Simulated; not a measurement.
## TbZn with antiparallel moments: unfolded bands

Wanted: the spectral function A(k,E) of TbZn with antiparallel moments along the parent's path. Spin–orbit coupling is left out of the bands unless a step names it.

Program: an electronic-structure code. Level of theory: DFT, LDA+U, plane-wave PAW, default files, scalar-relativistic. Results are calculated unless marked as measured.

In doubt: a part-filled 4f shell, where there is one, can sit in one of many states, so energies may not be the lowest and differences between runs may mislead; derivatives with an open 4f shell can jump between states, which bears on forces and vibrations.

## (1) The starting structure

The structure is cubic, space group Pm-3m (No. 221). Conventional cell: a = 3.566 Å, b = 3.566 Å, c = 3.566 Å, α = 90.00°, β = 90.00°, γ = 90.00°. Nearest to Tb lie 8 Zn at 3.09 Å. Nearest to Zn lie 8 Tb at 3.09 Å. How the cell was made: magnetic; ordering vector: [0.5, 0.0, 0.0]. Farther neighbours are not listed.

## (2) Effective bands

The supercell folds the bands of 2 small cells together. Projecting each state on the small cell's wave vectors undoes that and gives the initial-state part of what angle-resolved photoemission maps, without matrix elements.

Input file input.yaml:

```yaml
crystal:
  lattice:
    - [7.132, 0.0, 0.0]
    - [0.0, 3.566, 0.0]
    - [0.0, 0.0, 3.566]
  atoms:
    - { symbol: Tb, position: [0.0, 0.0, 0.0], spin: 6.0 }
    - { symbol: Tb, position: [0.5, 0.0, 0.0], spin: -6.0 }
    - { symbol: Zn, position: [0.25, 0.5, 0.5] }
    - { symbol: Zn, position: [0.75, 0.5, 0.5] }
magnetization:
  spin_polarized: true
kpoints:
  mp_grid: { grid: [4, 8, 8] }
scf:
  occupations: { method: fermi_dirac, width: 0.05 }
  n_extra_bands: 10
hamiltonian:
  xc: lda
  pseudopotentials: { kind: paw }
  hubbard: [{ species: Tb, l: f, u_eff: 6 }]
output:
  forces: true
  stress: true
  dos:
    projected: true
    de: 0.05
    e_range: [-30, 12]
    method: { smearing: { sigma: 0.1, scheme: gaussian } }
  eigenstates:
    kpoints:
      - [0.0, 0.0, 0.0]
      - [0.0, 0.08333333, 0.0]
      - [0.0, 0.16666667, 0.0]
      - [0.0, 0.25, 0.0]
      - [0.0, 0.33333333, 0.0]
      - [0.0, 0.41666667, 0.0]
      # [... 33 more points ...]
      - [0.0, 0.5, 0.16666667]
      - [0.0, 0.5, 0.08333333]
    e_range: [-9.0, 4.0]
    unfold: { supercell_matrix: [[2, 0, 0], [0, 1, 0], [0, 0, 1]] }
```

Command:

```sh
$ dft run input.yaml --threads 2 --pin off --max-ram 6144MiB --backend cpu --events-out ev --progress --plain --runs-dir out
```

Numbers of over 12 decimals in the logs are rounded to 6 here.

The log of the run:

```text
Tb: projections on atomic orbitals take those of the free atom [Kr 4d10] 4f9 5s2 5p6 5d0 6s2, of charge +0.00 (hamiltonian.pseudopotentials.projection_atoms); the dataset's partial waves leave at most 4.5e-4 of an orbital's norm unspanned inside its sphere
Zn: projections on atomic orbitals take those of the free atom [Ar] 3d10 4s2, of charge +0.00 (hamiltonian.pseudopotentials.projection_atoms); the dataset's partial waves leave at most 6.8e-7 of an orbital's norm unspanned inside its sphere
scf.n_extra_bands = 10 over 31 filled bands (N_el = 62.0): the run solves 41 bands
Engine: dft, aarch64-unknown-linux-gnu
Pseudopotentials: kind: paw
Pseudopotential: Tb, paw, valence charge 19, recommended cutoff 420 eV (normal), Tb.paw
Pseudopotential: Zn, paw, valence charge 12, recommended cutoff 420 eV (normal), Zn.paw
Functional definition: SPW92
  exchange = slater_x
  correlation = pw_c
Crystal: 4 atoms, lattice volume = 90.693 Å³
Basis set: ecut = 420 eV, 1779 PW (Γ)
Bands: 45, of which v1, the nominal top of the filled ones, is band 31 counted from 1 (30 counted from 0)
Symmetry: 16 space group operations
Space group: P4/mmm (ITA 123), of the structure as read, at distance tolerance 4.5e-5 Å
Magnetic group: BNS 123.348 (UNI 1008), of the structure as read, at distance tolerance 4.5e-5 Å
k-points: 45 of 256
Non-local potential: Tb, projectors of the file, l = 0: 3, l = 1: 2, l = 2: 2, l = 3: 3
Non-local potential: Zn, projectors of the file, l = 0: 2, l = 1: 2, l = 2: 3, l = 3: 1
PAW form: soft (Blöchl's): semilocal exchange-correlation on the pseudo side does not see the compensation charge
PAW frozen core: Tb, regenerated for the run's functional, and the local potential with it (the file was generated under x = pbe(κ = 0.804, μ = 0.219515), c = pbe(β = 0.066725))
PAW frozen core: Zn, regenerated for the run's functional, and the local potential with it (the file was generated under x = pbe(κ = 0.804, μ = 0.219515), c = pbe(β = 0.066725))
PAW one-centre angular grid: Tb, 590 points (default); XC on 64 Gauss nodes
PAW one-centre angular grid: Zn, 590 points (default); XC on 64 Gauss nodes
Initial density: superposition of atomic densities (chi_scale 0.1, normalization cell)
Starting magnetic order: antiferromagnet; a translation exchanges its spin sublattices: spin-degenerate at every k-point
Initial wavefunctions: pseudopotential atomic-orbital guess
Functional: x = slater, c = lda
SCF iter   1: F=—  HF=-25958.776324 eV  |F-HF|=—  |Δ(HF+E_count)|=         —  Δρ=5.44e-2 (↑5.44e-2 ↓5.44e-2)  dr2=4.50e0  dr2_m=1.12e0  M=-0.001 μB ∫|m|=12.514 μB  β_m=0.30  ethr=3.10e-3  ⟨swp⟩=5.9  Hψ=15901  notcnv=0  defer=10
preconditioner: auto → Kerker (q_TF=auto, 2.561 Å⁻¹)  [metal: Δε(μ)=0.016 eV  Ē_g=9.938 eV  σ=0.050 eV  W_gap=0.08  n_scr=28 (ndim 8)  ℏωp=29.7 eV  f_vac=0.000  D(μ)=3.78/eV (n_scr^D=38)]
spin=Collinear: Kerker preconditioning applied to the charge; magnetization (m = ρ↑ − ρ↓) channel mixes plain (no charge-response kernel on spin).
SCF iter   2: F=—  HF=-25959.084044 eV  |F-HF|=—  |Δ(HF+E_count)|=   3.08e-1  Δρ=3.83e-2 (↑3.83e-2 ↓3.83e-2)  dr2=1.77e0  dr2_m=7.69e-1  M=-0.000 μB ∫|m|=12.634 μB  β_m=0.62  ethr=3.10e-3  ⟨swp⟩=2.0  Hψ=7438  notcnv=0
SCF iter   3: F=—  HF=-25960.186157 eV  |F-HF|=—  |Δ(HF+E_count)|=    1.10e0  Δρ=1.71e-2 (↑1.71e-2 ↓1.71e-2)  dr2=7.27e-1  dr2_m=1.22e-2  M=-0.000 μB ∫|m|=12.804 μB  β_m=0.56  ethr=2.86e-3  ⟨swp⟩=2.2  Hψ=7504  notcnv=0
SCF iter   4: F=—  HF=-25959.832588 eV  |F-HF|=—  |Δ(HF+E_count)|=   3.54e-1  Δρ=5.22e-3 (↑5.21e-3 ↓5.22e-3)  dr2=4.10e-2  dr2_m=6.23e-3  M=-0.000 μB ∫|m|=12.842 μB  β_m=0.51  ethr=1.17e-3  ⟨swp⟩=3.1  Hψ=7788  notcnv=0
SCF iter   5: F=—  HF=-25959.853519 eV  |F-HF|=—  |Δ(HF+E_count)|=   2.09e-2  Δρ=2.01e-3 (↑2.00e-3 ↓2.01e-3)  dr2=1.16e-2  dr2_m=3.36e-4  M=-0.000 μB ∫|m|=12.835 μB  β_m=0.75  ethr=6.62e-5  ⟨swp⟩=2.1  Hψ=7529  notcnv=0
SCF iter   6: F=—  HF=-25959.862015 eV  |F-HF|=—  |Δ(HF+E_count)|=   8.50e-3  Δρ=7.46e-4 (↑7.41e-4 ↓7.46e-4)  dr2=4.98e-4  dr2_m=3.45e-4  M=0.000 μB ∫|m|=12.841 μB  β_m=0.88  ethr=1.86e-5  ⟨swp⟩=2.0  Hψ=8084  notcnv=0
SCF iter   7: F=—  HF=-25959.862771 eV  |F-HF|=—  |Δ(HF+E_count)|=   7.56e-4  Δρ=2.38e-4 (↑2.36e-4 ↓2.38e-4)  dr2=5.43e-5  dr2_m=3.35e-5  M=-0.000 μB ∫|m|=12.842 μB  β_m=0.81  ethr=8.03e-7  ⟨swp⟩=2.0  Hψ=7215  notcnv=0
Bands: 41, of which v1, the nominal top of the filled ones, is band 31 counted from 1 (30 counted from 0)
Initial density: handed on by an earlier stage of this run
SCF iter   1: F=—  HF=-25959.901950 eV  |F-HF|=—  |Δ(HF+E_count)|=         —  Δρ=1.36e-2 (↑1.36e-2 ↓1.36e-2)  dr2=5.11e-2  dr2_m=7.80e-2  M=-0.000 μB ∫|m|=12.863 μB  ethr=1.61e-6  ⟨swp⟩=8.2  Hψ=20640  notcnv=0  defer=155
preconditioner: auto → Kerker (q_TF=auto, 2.561 Å⁻¹)  [metal: Δε(μ)=0.034 eV  Ē_g=10.103 eV  σ=0.050 eV  W_gap=0.17  n_scr=28 (ndim 8)  ℏωp=29.7 eV  f_vac=0.000  D(μ)=3.54/eV (n_scr^D=38)]
spin=Collinear: Kerker preconditioning applied to the charge; magnetization (m = ρ↑ − ρ↓) channel mixes plain (no charge-response kernel on spin).
SCF iter   2: F=—  HF=-25959.913544 eV  |F-HF|=—  |Δ(HF+E_count)|=   1.16e-2  Δρ=6.43e-4 (↑6.43e-4 ↓6.42e-4)  dr2=4.21e-4  dr2_m=8.43e-5  M=0.000 μB ∫|m|=12.869 μB  β_m=0.30  ethr=1.61e-6  ⟨swp⟩=4.2  Hψ=13670  notcnv=0
SCF iter   3: F=—  HF=-25959.913451 eV  |F-HF|=—  |Δ(HF+E_count)|=   9.32e-5  Δρ=4.41e-4 (↑4.41e-4 ↓4.41e-4)  dr2=1.69e-4  dr2_m=4.35e-5  M=0.000 μB ∫|m|=12.869 μB  β_m=0.50  ethr=6.79e-7  ⟨swp⟩=2.4  Hψ=6774  notcnv=0
SCF iter   4: F=—  HF=-25959.913417 eV  |F-HF|=—  |Δ(HF+E_count)|=   3.37e-5  Δρ=1.52e-4 (↑1.51e-4 ↓1.52e-4)  dr2=3.50e-5  dr2_m=3.98e-6  M=0.000 μB ∫|m|=12.869 μB  β_m=0.51  ethr=2.73e-7  ⟨swp⟩=2.2  Hψ=5455  notcnv=0
SCF iter   5: F=—  HF=-25959.913408 eV  |F-HF|=—  |Δ(HF+E_count)|=   9.49e-6  Δρ=2.39e-5 (↑2.36e-5 ↓2.39e-5)  dr2=2.04e-6  dr2_m=1.02e-8  M=0.000 μB ∫|m|=12.869 μB  β_m=0.52  ethr=5.65e-8  ⟨swp⟩=2.0  Hψ=4982  notcnv=0
SCF iter   6: F=—  HF=-25959.913408 eV  |F-HF|=—  |Δ(HF+E_count)|=   2.80e-7  Δρ=1.34e-5 (↑1.32e-5 ↓1.34e-5)  dr2=7.13e-7  dr2_m=7.47e-9  M=0.000 μB ∫|m|=12.869 μB  β_m=0.76  ethr=3.28e-9  ⟨swp⟩=2.0  Hψ=5903  notcnv=0
SCF iter   7: F=-25959.913408 eV  HF=-25959.913408 eV  |F-HF|=1.02e-8  |Δ(HF+E_count)|=   3.24e-8  Δρ=2.98e-6 (↑2.98e-6 ↓2.98e-6)  dr2=2.40e-8  dr2_m=5.25e-10  M=0.000 μB ∫|m|=12.869 μB  ethr=1.61e-10  ⟨swp⟩=8.0  Hψ=20554  notcnv=0
SCF 1 converged in 7 iterations: F = -25959.913408 eV  dr2 = 2.40e-8
  greatest PAW one-centre occupation: 0.996 electrons in one spin orbital (limit 2), on the Tb atom at site 1 (counted from 0), in its partial waves of l = 0
NSCF: frozen V_eff on 41 k-points
SCF converged after 14 iterations (7 of them in the search for the orbital order of the open f shells)
Magnetization: 0.0000 μB (31.0000 up, 31.0000 down)
Absolute magnetization: 12.8750 μB (∫|ρ↑−ρ↓|, with the PAW one-centre terms)
Spin contamination: 6.2368 ħ² per cell (⟨S²⟩ above its minimum at these occupations)
Per-site moments (μB) at R_I (Å): [(6.203261, 1.273902), (-6.203259, 1.273902), (2.862489652232795e-7, 1.273902), (2.8624896512274547e-7, 1.273902)]
Free energy (F): -25959.913408 eV
Harris-Foulkes:  -25959.913408 eV  (|F-HF|=1.02e-8)
Internal energy: -25959.880177 eV  (E = F + TS)
E sigma→0 (E₀):  -25959.896792 eV
Entropy (-TS):   -0.033231 eV (-8.308 meV/atom)
Fermi energy:    12.104468 eV
--- Per-component energies (eV) ---
  E_band       = 3.695459
  E_kinetic    = 979.427996
  E_local      = -8525.903426  (includes V_loc(G=0)·N_el)
  E_nonlocal   = 2539.750710
  E_hartree    = 3459.311129
  E_xc         = -652.641743
  E_vxc        = -523.848492  (∫ρ·V_xc dr)
  E_hubbard    = 0.305044  (on-site DFT+U / exact-exchange correction)
  E_vhub       = -47.308048  (the Hubbard potential's part of the band-sum identity)
  E_paw        = -16503.612797  (= ΣΔE_a)
  E_vpaw       = -1337.038955  (= ΣTr[D̂ρ^β])
  E_aug_tail   = -0.000772  (compensation charges beyond the density's cutoff)
  E_ewald      = -7262.485140
  E_core_change = 5.968825  (= ΣΔE_core)
  E_smearing   = -0.033231  (= −TS)
  E_closure    = -0.000000  (closes the sum)
  Σ components = -25959.913408   (vs F -25959.913408, Δ=0.00e0)
--- Forces (eV/Å), atoms counted from 1 ---
  atom   1  Tb     0.00000000     0.00000000     0.00000000
  atom   2  Tb     0.00000000    -0.00000000     0.00000000
  atom   3  Zn     0.00000030    -0.00000000     0.00000000
  atom   4  Zn    -0.00000030     0.00000000     0.00000000
  max |Σ_I F_I| component: 3.94e-31 eV/Å
--- Stress (GPa, compression-positive) ---
       -5.003140      -0.000000       0.000000
       -0.000000      -5.664376       0.000000
        0.000000       0.000000      -5.664376
  P = ⅓ Tr σ = -5.4440 GPa (-54.440 kbar)
--- Band table (eV; the first three rows and the last of 90) ---
  k-point 0 ↑: bands = [... 27 lower, 8.1525, 8.6042, 11.6821, 11.9118, 12.6713, 13.4804, 13.4804, 13.7650, ... 6 higher]
  k-point 1 ↑: bands = [... 27 lower, 8.1172, 8.9280, 11.7336, 11.9522, 12.8105, 13.2222, 13.6517, 13.7652, ... 6 higher]
  k-point 2 ↑: bands = [... 27 lower, 8.0410, 9.7940, 11.2735, 12.0804, 12.7512, 13.1211, 13.7601, 13.7751, ... 6 higher]
  k-point 44 ↓: bands = [... 27 lower, 8.7232, 10.8235, 10.8235, 11.0233, 11.0233, 13.4267, 13.7969, 13.7969, ... 6 higher]
Occupation matrices written to <dir>
```

The job ended after 60 s (2 threads of Arm Neoverse V1, shared host; peak memory 0.61 GiB; 1.9 min of CPU time).

In the SCF lines HF is the Harris–Foulkes energy and dr2 the Hartree energy of the density residual, in eV; the loop may stop once dr2 is under the threshold and the program's other checks hold. Hψ counts applications of the Hamiltonian.

Numbers from this step:

```yaml
free_energy: -25959.9134 eV
energy_at_zero_smearing: -25959.8968 eV
smearing_term_ts: 0.03323 eV
fermi_energy: 12.10 eV
absolute_magnetization: 12.87 μB
site_moments: 6.203, -6.203, 2.86e-7, 2.86e-7 μB
symmetry_operations: 16
pressure: -5.444 GPa
zero_of_energy: Fermi level
share_of_occupied_states_in_no_projected_shell: 0.0085 of the occupied states in the window
dos_at_the_fermi_level: 4.036 states/eV/cell
```

A(k,E), total, spin up over k along the path and E. Zero: Fermi level.

Values in eV⁻¹, 12 rows by 16 columns, each cell a mean:
```
1.57 2.30 3.01 2.22 1.79 2.18 1.73 1.60 2.08 2.03 1.47 1.79 2.07 2.32 1.81 1.61
0.60 0.74 1.05 1.37 1.50 0.86 0.68 0.65 1.18 0.34 0.61 0.33 1.06 0.74 0.47 1.29
1.47 0.73 0.35 0.38 1.05 0.81 1.43 1.43 1.37 0.73 0.58 0.36 0.51 0.60 0.37 1.55
0.19 0.46 0.12 0.42 0.40 0.74 0.19 0.18 0.17 1.15 0.61 1.23 0.27 0.31 1.21 0.27
0.08 0.32 0.16 0.44 0.11 0.15 0.08 0.08 0.08 0.37 2.23 0.82 0.49 1.13 0.99 0.11
0.09 0.27 0.74 0.33 0.14 0.11 0.09 0.09 0.09 0.47 0.40 0.65 0.60 0.50 0.65 0.17
0.42 0.47 1.49 1.19 1.12 0.60 0.42 0.42 0.44 0.76 0.32 0.58 1.20 1.09 0.52 1.13
0.24 0.53 0.46 0.43 0.48 0.70 0.25 0.24 0.57 0.51 0.40 0.44 0.45 0.40 0.40 0.44
0.28 0.66 0.28 0.27 0.27 0.56 0.41 0.28 0.69 0.28 0.28 0.27 0.27 0.28 0.27 0.26
2.48 2.50 2.32 2.10 2.00 2.16 2.58 2.50 2.33 2.32 2.52 2.36 2.24 2.43 2.38 2.03
3.90 3.20 3.07 3.31 3.43 3.32 3.66 3.87 3.29 3.08 2.87 3.04 3.16 2.96 3.03 3.40
1.96 1.94 1.95 1.94 1.94 1.93 1.94 1.95 1.93 1.96 1.99 1.98 1.95 1.97 1.97 1.95
```
Columns: k along the path (Å⁻¹) from 0 to 6.66 (not evenly spaced); rows upwards: E (eV) from -8.7 to 1.77.

A(k,E), total, spin dn over k along the path and E. Zero: Fermi level.

Ten even steps from '_' (0.07 eV⁻¹) to '@' (6.80 eV⁻¹), each cell a mean:
```
----==++++++==----====--------------------------++==--------
______..::::::..........______..::....____......::........__
________....::....____________....____________::..______....
..........__..::--............::::____....____....__..__..--
::::____________..____::::::::..::..__..__________..____::::
____..________....__..____________::________..________....__
__________________....____________....____::..________::____
____________________________________::----::..____::--..____
______________________________________--::________..::______
______..____________________________..________..____..______
________....________________________..____..____..____..____
________::..______________________..________....::..____..__
______..::::::::::::..__________....________....::..____..::
______..__________....__________..__________________________
____________________..______________________________________
____..______________________________________________________
____..________________..______..____________________________
::--::::::::::::::::::----::--::::::------::::::::----::::::
@@@@%%%%%%%%%%%%%%%%%%%%@@@@@@%%%%%%%%####%%%%%%%%%%##%%%%%%
----::::::::::----::::::------::::::::::::::::::::::::::::--
............................................................
------------------------------------------------------------
```
Columns: k along the path (Å⁻¹) from 0 to 6.66 (not evenly spaced); rows upwards: E (eV) from -8.7 to 1.77.

Peaks of A(k,E) at the labelled points: for each region the eleven nearest the zero at most, each over 6 % of that point's highest, and the highest may be left out; weight and spread sum the levels within three half widths or 0.3 eV, so near peaks share levels. Peaks of the spectral function:

```
point  weight on  E (eV)  A (1/eV)  weight near the peak  rms spread of levels (eV)
    Γ      total   -7.08     16.13                  12.1                      0.093
    Γ      total   -4.18     1.724                 1.001                      0.021
    Γ      total   -0.24     4.429                 3.445                      0.113
    Γ      total    0.56     1.427                 0.543                          0
    Γ      total    1.84     7.443                 6.047                       0.12
    X      total   -7.76     3.145                 1.049                      0.011
    X      total   -7.02     15.23                 9.895                      0.047
    X      total   -3.96     4.399                 5.008                      0.278
    X      total   -3.54     3.969                 3.982                      0.217
    X      total   -0.14     1.554                 0.739                      0.073
    X      total     0.5     2.732                 1.345                      0.057
    X      total    1.42     8.116                 9.887                      0.249
    X      total    1.76     8.125                 9.887                      0.249
    M      total   -7.12     13.58                 10.11                      0.118
    M      total   -4.18     4.674                 2.985                      0.043
    M      total    0.16     7.336                 5.957                      0.185
    R      total   -7.78     3.059                 1.033                      0.003
    R      total   -7.04     12.94                    10                      0.109
    R      total    -4.4      1.77                 0.989                      0.024
    R      total   -2.02      9.58                 5.979                      0.013
    R      total   -0.36     3.412                 2.038                      0.078
    R      total    1.76     6.398                 5.973                      0.149
```

The DOS has structure finer than the step of the table below, so its rows give means over 1 eV, whole bins alone (the curve runs from -25.4 to 1.57 eV). Peaks (eV: height): total -23.4: 16.7, -21.5: 16.3, -8.7: 33.6, -7.0: 76.2; Zn 3d -7.0: 74.6; Tb 4f -8.7: 33.4, -7.8: 8.50, -4.2: 5.65; Tb 5d -1.1: 3.68, -0.2: 3.42, 0.1: 4.28, 1.2: 3.57; Zn 4s -4.9: 0.620, -4.5: 0.979, -4.0: 1.70, 1.4: 0.430.

* holds the states left over by the projection beside any projected weight of its own, shared among the starred shells. Table of DOS by E, zero at the Fermi level; means over each step; 7 of 9 lines; values in states/eV/cell:

| E (eV) | total | Zn 3d | Tb 4f | Tb 5d | Zn 4s | Tb 6s | Tb 6p* |
| --- | --- | --- | --- | --- | --- | --- | --- |
| -24 | 2.37 | 0.00126 | 6.8e-4 | 0.0198 | 0.0101 | 0.00543 | 0 |
| -23 | 3.63 | 0.00186 | 5.8e-4 | 0.0246 | 0.00571 | 0.00726 | 0 |
| -22 | 3.32 | 0.00249 | 6.6e-4 | 0.0340 | 0.0156 | 0.0104 | 0 |
| -21 | 2.68 | 0.00191 | 5.3e-4 | 0.0195 | 0.00334 | 0.00584 | 0 |
| -20 | 0 | 0 | 0 | 0 | 0 | 0 | 0 |
| -19 | 0 | 0 | 0 | 0 | 0 | 0 | 0 |
| -18 | 0 | 0 | 0 | 0 | 0 | 0 | 0 |
| -17 | 0 | 0 | 0 | 0 | 0 | 0 | 0 |
| -16 | 0 | 0 | 0 | 0 | 0 | 0 | 0 |
| -15 | 0 | 0 | 0 | 0 | 0 | 0 | 0 |
| -14 | 0 | 0 | 0 | 0 | 0 | 0 | 0 |
| -13 | 0 | 0 | 0 | 0 | 0 | 0 | 0 |
| -12 | 0 | 0 | 0 | 0 | 0 | 0 | 0 |
| -11 | 0 | 0 | 0 | 0 | 0 | 0 | 0 |
| -10 | 0 | 0 | 0 | 0 | 0 | 0 | 0 |
| -9 | 11.6 | 0.0271 | 11.6 | 6.9e-4 | 1.1e-4 | 0.00122 | 0.0257 |
| -8 | 2.37 | 0.0569 | 2.30 | 4.6e-4 | 2.0e-4 | 2.1e-4 | 0.00344 |
| -7 | 20.2 | 19.6 | 0.0983 | 0.210 | 0.0744 | 0.145 | 0.0158 |
| -6 | 0.490 | 0.0125 | 3.6e-4 | 0.0503 | 0.174 | 0.241 | 0.0108 |
| -5 | 1.26 | 0.0235 | 0.151 | 0.309 | 0.450 | 0.296 | 0.0304 |
| -4 | 3.77 | 0.0584 | 1.82 | 0.990 | 0.763 | 0.0907 | 0.0398 |
| -3 | 0.526 | 0.00467 | 0.0171 | 0.329 | 0.0792 | 0.0877 | 0.00559 |
| -2 | 1.47 | 0.0169 | 0.00573 | 0.985 | 0.101 | 0.303 | 0.0362 |
| -1 | 2.70 | 0.0336 | 0.0200 | 2.02 | 0.0642 | 0.382 | 0.0978 |
| 0 | 3.34 | 0.0375 | 0.0373 | 2.66 | 0.0663 | 0.0398 | 0.258 |
| 1 | 3.56 | 0.0203 | 0.681 | 2.25 | 0.170 | 0.240 | 0.104 |

Simulated valence spectra by photon energy, shown to 13 eV, since a deeper line would dwarf them at some energies; the 100 % can be that line's tail at the edge; this run's widths, added to any smearing of the DOS itself: Gaussian 0.1 eV, Lorentzian 0.2 eV plus 0.05 an eV of depth. The intensity by binding energy, zero at the Fermi level; values in % of the maximum within 13 eV:

| binding energy (eV) | 21.2 eV | 40.8 eV | 1486.7 eV | 5950 eV |
| --- | --- | --- | --- | --- |
| -1 | 2.84 | 0.776 | 0.443 | 1.70 |
| 0 | 60.4 | 10.4 | 3.36 | 17.5 |
| 1 | 86.9 | 15.1 | 5.05 | 29.9 |
| 2 | 41.8 | 7.81 | 3.21 | 19.5 |
| 3 | 19.1 | 4.52 | 2.81 | 11.6 |
| 4 | 48.7 | 16.2 | 16.7 | 45.4 |
| 5 | 16.6 | 6.75 | 6.34 | 22.7 |
| 6 | 12.2 | 9.86 | 8.30 | 17.5 |
| 7 | 94.7 | 97.0 | 71.4 | 74.6 |
| 8 | 23.7 | 27.2 | 37.0 | 38.3 |
| 9 | 34.3 | 42.0 | 68.8 | 69.4 |
| 10 | 4.49 | 5.47 | 7.83 | 9.66 |
| 11 | 1.79 | 2.33 | 2.83 | 5.02 |
| 12 | - | 1.53 | 1.55 | 4.16 |

(Continued in part 2 of 2.)

[Logs are printed without paths, hosts, clocks, repeated set-up lines and the standing remarks that a program may print on its own settings, such as how far it seeks lower states.]

[Hosts, paths, dates, database ids (printed as entryN), source tags and the programs' standing remarks are cut or masked in the printed files.]

[Maps of the electrostatic potential energy from the program leave out the sawtooth potential of an applied field or a dipole correction, so their vacuum need not be flat; work functions include it.]
